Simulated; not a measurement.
# How well the gap of LaZn3P3 (P6_3/mmc) can be computed, part 3 of 3

Wanted: the gap of LaZn3P3 (P6_3/mmc) by functionals, hybrids and G0W0, carried to the basis limit, with what remains uncertain.

Density functionals, hybrids, G0W0, plane waves, PAW. Known limits of the many-body steps: not at the basis limit; f levels unsure; no spin-orbit coupling; coarse k mesh.

So far. Step 8 (G0W0, 6×6×2 mesh, 1077 empty bands, screening to 140 …): Against the run with 6×6×2 mesh, 500 empty bands, screening to 84 eV, PAW set soft_1 files, the gap moves by +0.03 eV. Step 9 (G0W0@r2SCAN, 6×6×1 mesh, 500 empty bands, screening to …): Against the run with 6×6×2 mesh, 500 empty bands, screening to 84 eV, PAW set soft_1 files, the gap moves by −0.002 eV.

In doubt: masses and optical values from hybrid runs of this build are listed as unsure (step 10), which bears on the screening that GW takes from such a start.

## (10) G0W0@HSE06, 6×6×2 mesh, 1077 empty bands, screening to 140 eV, PAW set soft_1 files

One-shot GW remembers its start. Another functional's orbitals and levels show by how much. Bands and cutoff differ from the step before, so it is read against an earlier run that matches them.

This step: G0W0 on HSE06, plane waves, PAW; PAW set soft_1.

input.yaml

```yaml
crystal:
  lattice:
    - [4.049012186, 0.0, 0.0]
    - [-2.024506093, 3.5065474133, 0.0]
    - [0.0, 0.0, 20.18381147]
  atoms:
    - { symbol: La, position: [0.0, 0.0, 0.5] }
    - { symbol: La, position: [0.0, 0.0, 0.0] }
    - { symbol: Zn, position: [0.66666667, 0.33333333, 0.25] }
    - { symbol: Zn, position: [0.33333333, 0.66666667, 0.75] }
    - { symbol: Zn, position: [0.66666667, 0.33333333, 0.63115875] }
    - { symbol: Zn, position: [0.33333333, 0.66666667, 0.36884125] }
    - { symbol: Zn, position: [0.33333333, 0.66666667, 0.13115875] }
    - { symbol: Zn, position: [0.66666667, 0.33333333, 0.86884125] }
    - { symbol: P, position: [0.66666667, 0.33333333, 0.08963959] }
    - { symbol: P, position: [0.33333333, 0.66666667, 0.91036041] }
    - { symbol: P, position: [0.33333333, 0.66666667, 0.58963959] }
    - { symbol: P, position: [0.66666667, 0.33333333, 0.41036041] }
    - { symbol: P, position: [0.66666667, 0.33333333, 0.75] }
    - { symbol: P, position: [0.33333333, 0.66666667, 0.25] }
kpoints:
  mp_grid: { grid: [6, 6, 2] }
hamiltonian:
  xc: hse06
  pseudopotentials: { kind: paw, paw: { folder: soft_1 } }
scf:
  occupations: { method: fixed }
gw:
  n_empty_bands: 1077
  ecut_chi: 140.0
  qp_bands: [v4, c4]
  qp_kpoints: band_edges
  screening: { model: contour_deformation }
```

On the command line:

```console
dft run input.yaml --threads 3 --pin off --max-ram 92160MiB --backend cuda --events-out ev --progress --plain --runs-dir out --devices 1 --max-vram 13GiB
```

Numbers of over 12 decimals in the logs are rounded to 6 here.

What it wrote:

```text
GPUs: using 1 of 1 available (devices: 1).
[...]
GPU FFT provider: cuFFT
GPU libraries: cuBLAS 13.8.2, cuFFT 12.4.0, cuSOLVER 12.3.4
Crystal: 14 atoms, lattice volume = 286.571 Å³
Basis set: ecut = 420 eV, 5623 PW (Γ)
Bands: 76, of which v1, the nominal top of the filled ones, is band 62 counted from 1 (61 counted from 0)
Symmetry: 24 space group operations
[...]
k-points: 14 of 72
[...]
0    65     10.5524    -8.3561    -4.1416   -12.4204  0.7825    10.4751    10.4750  root
     0    66     10.6170    -8.8337    -4.1308   -12.9023  0.7896    10.5548    10.5547  root
[...]
9    63     10.2013    -8.7951    -4.1482   -12.9862  0.7847    10.2443    10.2442  root
     9    64     10.2013    -8.7951    -4.1482   -12.9862  0.7847    10.2443    10.2442  root
     9    65     10.5983    -8.9904    -4.3512   -13.4023  0.7754    10.6591    10.6590  root
     9    66     10.5983    -8.9904    -4.3512   -13.4023  0.7754    10.6591    10.6590  root
[key lines of the parts left out:]
Free energy (F): -36970.254884 eV
Fermi energy:    8.399045 eV
```

It took 9.2 min on 1 × NVIDIA H100 80GB HBM3 (shared by 6 runs) with 3 threads of AMD EPYC 7R13 (Zen 3), shared host; peak memory 7.1 GiB; 14 min of CPU time.

This step gave:

```
bands summed                                 : 1139
RPA ε∞ on this mesh (eigenvalues)            : 9.573, 10.43, 10.43
plane waves in the screening matrix          : 1047
G0W0 gap on the mesh                         : 0.7502 eV
k of the valence top                         : 0, 0, 0
k of the conduction bottom                   : 0, -0.5, 0
starting gap on the mesh                     : 0.6495 eV
least direct G0W0 gap on the computed points : 1.880 eV
```

Against the run with 6×6×2 mesh, 1077 empty bands, screening to 140 eV, PAW set soft_1 files on r2SCAN, the gap moves by +0.11 eV, while the start moved by +0.27 eV.

## (11) G0W0@r2SCAN, 6×6×2 mesh, 1077 empty bands, screening to 140 eV, plasmon pole, PAW set soft_1 files

A plasmon pole stands in for the full frequency dependence of the screening; this run shows what that costs in accuracy.

This step: G0W0 on r2SCAN, plane waves, PAW; PAW set soft_1.

input.yaml: that of step 10 with these lines changed.

```diff
@@ -23,3 +23,3 @@
 hamiltonian:
-  xc: hse06
+  xc: r2scan
   pseudopotentials: { kind: paw, paw: { folder: soft_1 } }
@@ -32,2 +32,2 @@
   qp_kpoints: band_edges
-  screening: { model: contour_deformation }
+  screening: { model: godby_needs }
```

What it wrote:

```text
GPUs: using 1 of 1 available (devices: 1).
[...]
GPU FFT provider: cuFFT
GPU libraries: cuBLAS 13.8.2, cuFFT 12.4.0, cuSOLVER 12.3.4
Crystal: 14 atoms, lattice volume = 286.571 Å³
Basis set: ecut = 500 eV, 7303 PW (Γ), exchange–correlation on 120×120×600 points (64 copies of the dense FFT grid, shifted against one another)
Bands: 76, of which v1, the nominal top of the filled ones, is band 62 counted from 1 (61 counted from 0)
[...]
0    66     10.4189    -8.6227    -4.1868   -12.8331  0.7938    10.4425    10.4425  root
[...]
11    63      9.8165    -9.9483    -4.3364   -14.5583  0.7895    10.0906    10.0901  root
    11    64      9.8165    -9.9483    -4.3364   -14.5583  0.7895    10.0906    10.0901  root
    11    65     10.5698   -13.0079    -6.3865   -20.7967  0.7698    11.9903    11.9721  root
    11    66     10.5698   -13.0079    -6.3865   -20.7967  0.7698    11.9903    11.9721  root
[key lines of the parts left out:]
SCF converged after 13 iterations
Free energy (F): -37049.321025 eV
Fermi energy:    8.663675 eV
```

Wall time 7 min (1 × NVIDIA H100 80GB HBM3 (shared by 6 runs) with 3 threads); peak memory 17 GiB; 15 min of CPU time.

This step gave:

| Quantity | Value |
| --- | --- |
| bands summed | 1139 |
| plasmon-pole fit frequency | 24.43 eV |
| RPA ε∞ on this mesh (eigenvalues) | 11.02, 12.73, 12.73 |
| plane waves in the screening matrix | 1047 |
| G0W0 gap on the mesh | 0.5925 eV |
| k of the valence top | 0, 0, 0 |
| k of the conduction bottom | 0, -0.5, 0 |
| starting gap on the mesh | 0.3793 eV |
| least direct G0W0 gap on the computed points | 1.723 eV |

Against the run with 6×6×2 mesh, 1077 empty bands, screening to 140 eV, PAW set soft_1 files, the gap moves by −0.05 eV.

## (12) The ladder

Times are wall times on 1 × NVIDIA H100 80GB HBM3 (shared by 6 runs) with 3 threads of AMD EPYC 7R13 (Zen 3), shared host, good to a factor of about two. G0W0 rows are gaps on the mesh, lowered by the amount that the mesh misses the start's edges, a rough step that assumes the same correction there.

```csv
level,gap (eV),least direct gap (eV),time
r2SCAN,0.38,1.36,11 s
r2SCAN+SOC,0.36,1.34,23 s
HSE06,0.65,1.78,2.1 min
G0W0@r2SCAN (177 empty bands),0.59,-,59 s
G0W0@r2SCAN (500 empty bands),0.61,-,2.1 min
G0W0@r2SCAN (1077 empty bands),0.64,-,4.1 min
"G0W0@r2SCAN (500 empty bands, 6×6×1)",0.60,-,46 s
G0W0@HSE06 (1077 empty bands),0.75,-,9.2 min
"G0W0@r2SCAN (1077 empty bands, plasmon pole)",0.59,-,7 min
```

## (13) Adding up the best estimate

```csv
term,eV,running total (eV)
"G0W0 on the mesh, top rung",0.639,0.639
"to the limit, by a line in one over the bands through the two top rungs",+0.033,0.672
"spin-orbit change, from r2SCAN",−0.015,0.656
```

Changes that are not added in, each against a run with equal bands and cutoff:

```csv
change,eV
the coarser 6×6×1 mesh (change of the correction alone),−0.0003
start HSE06,+0.11
plasmon pole in place of full frequency,−0.05
```

## (14) Summary of results

| Quantity | Value |
| --- | --- |
| r2SCAN gap | 0.38 eV, indirect |
| HSE06 | 0.65 eV |
| G0W0, top rung on the mesh | 0.64 eV |
| best estimate, G0W0@r2SCAN with spin-orbit change | 0.66 eV |
| GW settings of the top rung | 6×6×2 mesh, 1077 empty bands, screening to 140 eV, PAW set soft_1 files |
| known limits | one-shot GW, static lattice; f levels unsure |

What this shows: The best estimate for G0W0@r2SCAN is 0.66 eV, indirect by r2SCAN+SOC, against 0.36 eV at the start (both with spin-orbit coupling). The pair of rungs below gives a limit −0.05 eV away. Of the changes left open the largest, +0.11 eV, comes from starting at HSE06. Among the functionals HSE06 comes nearest: −0.02 eV from the estimate without its spin-orbit term (0.67 eV). The RPA ε∞ on the GW mesh averages 12.2 against 12.0 from perturbation theory, which takes a denser mesh of its own and holds the xc response as well. All runs took 31 min, 78 % of it in G0W0. Against experiment, by the best estimate: the gap of 0.66 eV lies +0.26 eV from the measured 0.4 eV (indirect, 2015). The calculation has static nuclei and no excitons; a measured gap holds zero-point and thermal motion, which mostly lowers it. Empty 4f levels lie among the conduction bands. Their place in the start is unsure; it enters the screening, and the edge itself where they lie low.

[Paths, hosts, dates, memory and timing lines, banners, echoed tables and standing remarks are left out of the program output.]

[Logs are printed without paths, hosts, clocks, repeated set-up lines and the standing remarks that a program may print on its own settings, such as how far it seeks lower states.]

[Runs of the session that timed out or met a known fault of the program may be left out.]

[Cells called generated may have been cut or substituted from an entry of the Crystallography Open Database or the Materials Project.]

[Hosts, paths, dates, database ids (printed as entryN), source tags and the programs' standing remarks are cut or masked in the printed files.]
